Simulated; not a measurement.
# Cost against accuracy in the optics of CsPbBr3, part 2 of 2

How far do the settings move the optical read-outs of CsPbBr3?

DFT, r2SCAN, plane-wave PAW, default files, scalar-relativistic, independent-particle optical response without local fields.

So far. Step 5 (Scissors of 1.2 eV): ε∞ goes from 4.49 to 3.87, the least direct gap goes from 1.89 to 3.09 eV, the onset goes from 1.93 to 3.09 eV and the main peak goes from 4.43 to 5.63 eV, at about the same cost.

### Step 6. Scissors of 1.6 eV (continued)

The Im ε has structure finer than the step of the table below, so its rows give means over 0.5 eV, whole bins alone (the curve runs from 0 to 14 eV). Peaks (eV: height): base run 4.45: 4.66, 7.80: 4.23, 10.60: 3.59; scissors of 1.6 eV 6.05: 4.66, 9.40: 4.23, 12.20: 3.59.

The runs together. Im ε against photon energy; means over each step:

```csv
photon energy (eV),base run,scissors of 1.6 eV
1.5,2.8e-4,0
2.0,0.393,0
2.5,1.17,0
3.0,2.45,0
3.5,3.62,0.244
4.0,3.94,1.02
4.5,4.30,2.06
5.0,3.78,3.58
5.5,2.46,3.83
6.0,2.21,4.35
6.5,1.96,3.92
7.0,2.31,2.67
7.5,2.87,2.19
8.0,3.67,2.06
8.5,2.44,2.17
9.0,2.00,2.61
9.5,1.64,3.82
10.0,2.05,2.61
10.5,3.14,2.11
11.0,2.43,1.58
11.5,1.92,1.97
12.0,1.94,2.95
12.5,1.50,2.66
13.0,1.48,1.97
13.5,1.80,1.98
```

ε∞ goes from 4.49 to 3.71, the least direct gap goes from 1.89 to 3.49 eV, the onset goes from 1.93 to 3.49 eV and the main peak goes from 4.43 to 6.03 eV, at about the same cost.

### Step 7. Scissors of 2 eV

Input file input.yaml:

```yaml
crystal:
  lattice:
    - [5.87, 0.0, 0.0]
    - [0.0, 5.87, 0.0]
    - [0.0, 0.0, 5.87]
  atoms:
    - { symbol: Pb, position: [0.5, 0.5, 0.5] }
    - { symbol: Cs, position: [0.0, 0.0, 0.0] }
    - { symbol: Br, position: [0.5, 0.5, 0.0] }
    - { symbol: Br, position: [0.5, 0.0, 0.5] }
    - { symbol: Br, position: [0.0, 0.5, 0.5] }
kpoints:
  mp_grid: { grid: [4, 4, 4] }
scf:
  occupations: { method: fixed }
hamiltonian:
  xc: r2scan
  pseudopotentials: { kind: paw }
output:
  optics:
    e_range: [0, 14]
    de: 0.05
    sigma: 0.1
    scissors: 2.0
    nscf_kmesh: { grid: [4, 4, 4] }
    bands: { spectra_wanted_up_to: 14 }
```

On the command line:

```bash
> dft run input.yaml --threads 4 --pin off --max-ram 8192MiB --backend cpu --events-out ev --progress --plain --runs-dir out
```

Numbers of over 12 decimals in the logs are rounded to 6 here.

The log of the run:

```text
[...]
Crystal: 5 atoms, lattice volume = 202.262 Å³
Basis set: ecut = 500 eV, 5137 PW (Γ), exchange–correlation on 180×180×180 points (64 copies of the dense FFT grid, shifted against one another)
Bands: 27, of which v1, the nominal top of the filled ones, is band 22 counted from 1 (21 counted from 0)
[...]
k-points: 10 of 64
[...]
SCF 1 converged in 10 iterations: F = -25992.714925 eV  dr2 = 2.13e-13
[...]
SCF converged after 10 iterations
Free energy (F): -25992.714925 eV
[...]
Fermi energy:    3.619109 eV
[...]
(head of the table of spectra)
# eps_inf(xx yy zz) = 3.581300 3.581300 3.581300
# eps_inf_bands = all
# eps_inf_summed_bands(xx yy zz) = 3.514709 3.514709 3.514709
# eps_inf_completed(xx yy zz) = 3.581300 3.581300 3.581300
# k_sum = mesh_cells
# eps2_relative_error = 0.0025
# eps_inf_relative_error = 0.0043
# f_sum_n_eff(xx yy zz) = 35.553083 35.553083 35.553083 of n_electrons = 44.000000
# f_sum_n_eff_momentum_only(xx yy zz) = 29.174201 29.174201 29.174201
# n_bands = 66
# n_bands_set_by = photon_energy
# valid_up_to_ev = 20.446775
# evaluated_top_ev = 44.100000
# all_electron_strengths = true
# band_completion = completed
# lanczos_steps = 8
# wanted_up_to_ev = 14.000000
# change_inside_cells = 0.0004 (estimated)
```

Wall time 52 s (4 threads of Intel Xeon at 2.50GHz (Skylake/Cascade Lake), shared host); peak memory 1.5 GiB.

This step gave:

* electronic dielectric constant ε∞, mean over x, y and z (by symmetry where fewer were run): 3.581
* absorption onset, first axis (α over 10⁴ cm⁻¹, or the direct gap if that lies higher): 3.889 eV
* main peak of Im epsilon, first axis: 6.426 eV
* least direct gap on the mesh: 3.889 eV
* bands summed: 66
* spectra valid up to: 20.45 eV
* program's estimate of the k-sum error in Im epsilon: 0.25 %
* electrons in the f-sum: 35.55

The Im ε has structure finer than the step of the table below, so its rows give means over 0.5 eV, whole bins alone (the curve runs from 0 to 14 eV). Peaks (eV: height): base run 4.45: 4.66, 7.80: 4.23, 10.60: 3.59; scissors of 2 eV 6.45: 4.66, 9.80: 4.23, 12.60: 3.59.

The runs together. Table of Im ε by photon energy; means over each step:

```csv
photon energy (eV),base run,scissors of 2 eV
1.5,2.8e-4,0
2.0,0.393,0
2.5,1.17,0
3.0,2.45,0
3.5,3.62,2.8e-4
4.0,3.94,0.393
4.5,4.30,1.17
5.0,3.78,2.45
5.5,2.46,3.62
6.0,2.21,3.94
6.5,1.96,4.30
7.0,2.31,3.78
7.5,2.87,2.46
8.0,3.67,2.22
8.5,2.44,1.96
9.0,2.00,2.31
9.5,1.64,2.87
10.0,2.05,3.67
10.5,3.14,2.44
11.0,2.43,2.00
11.5,1.92,1.64
12.0,1.94,2.05
12.5,1.50,3.14
13.0,1.48,2.43
13.5,1.80,1.92
```

ε∞ goes from 4.49 to 3.58, the least direct gap goes from 1.89 to 3.89 eV, the onset goes from 1.93 to 3.89 eV and the main peak goes from 4.43 to 6.43 eV, at about the same cost.

### Step 8. Cost and result

Times are for 4 threads of Intel Xeon at 2.50GHz (Skylake/Cascade Lake), shared host. The runs compared:

```csv
no.,run,least direct gap on the mesh (eV),"absorption onset, first axis (α over 10⁴ cm⁻¹, or the direct gap if that lies higher) (eV)","electronic dielectric constant ε∞, mean over x, y and z (by symmetry where fewer were run)","main peak of Im epsilon, first axis (eV)",time,memory (GiB)
1,spectrum,1.889,1.928,4.485,4.426,59 s,1.6
2,scissors of 0.4 eV,2.289,2.310,4.244,4.826,53 s,1.6
3,scissors of 0.8 eV,2.689,2.698,4.041,5.226,55 s,1.5
4,scissors of 1.2 eV,3.089,3.089,3.867,5.626,56 s,1.6
5,scissors of 1.6 eV,3.489,3.489,3.715,6.026,62 s,1.5
6,scissors of 2 eV,3.889,3.889,3.581,6.426,52 s,1.5
```

### Step 9. Summary of results

| Property | Result |
| --- | --- |
| electronic dielectric constant ε∞, mean over x, y and z (by symmetry where fewer were run) (independent particles) | 4.49 |
| absorption onset, first axis (α over 10⁴ cm⁻¹, or the direct gap if that lies higher) | 1.93 eV |
| main peak of Im epsilon, first axis | 4.43 eV |
| photocurrent from vertical transitions in a film 500 nm thick on a perfect mirror (two passes), AM1.5G, no front reflection, all carriers collected | 16.0 mA/cm² |

**Reading.** ε∞ moves most in “scissors of 2 eV” (-20 %), “scissors of 1.6 eV” (-17 %) and “scissors of 1.2 eV” (-14 %). The absorption coefficient passes 10⁴ cm⁻¹ at 1.93 eV, inside the visible range. Across the runs of step 8 the least direct gap on the mesh runs from 1.89 eV (spectrum) to 3.89 eV (scissors of 2 eV). Excitons and phonon-assisted transitions are missing, and so are local fields; r2SCAN gaps are as a rule too small, which pulls the onset down and ε∞ up, while the missing spin-orbit coupling works the other way with such heavy atoms. In the base run ε includes the program's bounded estimate of what the bands above those summed add. Spin-orbit coupling is left out although heavy atoms are present.

[Logs are printed without paths, hosts, clocks, repeated set-up lines and the standing remarks that a program may print on its own settings, such as how far it seeks lower states.]

[Hosts, paths, dates, database ids (printed as entryN), source tags and the programs' standing remarks are cut or masked in the printed files.]
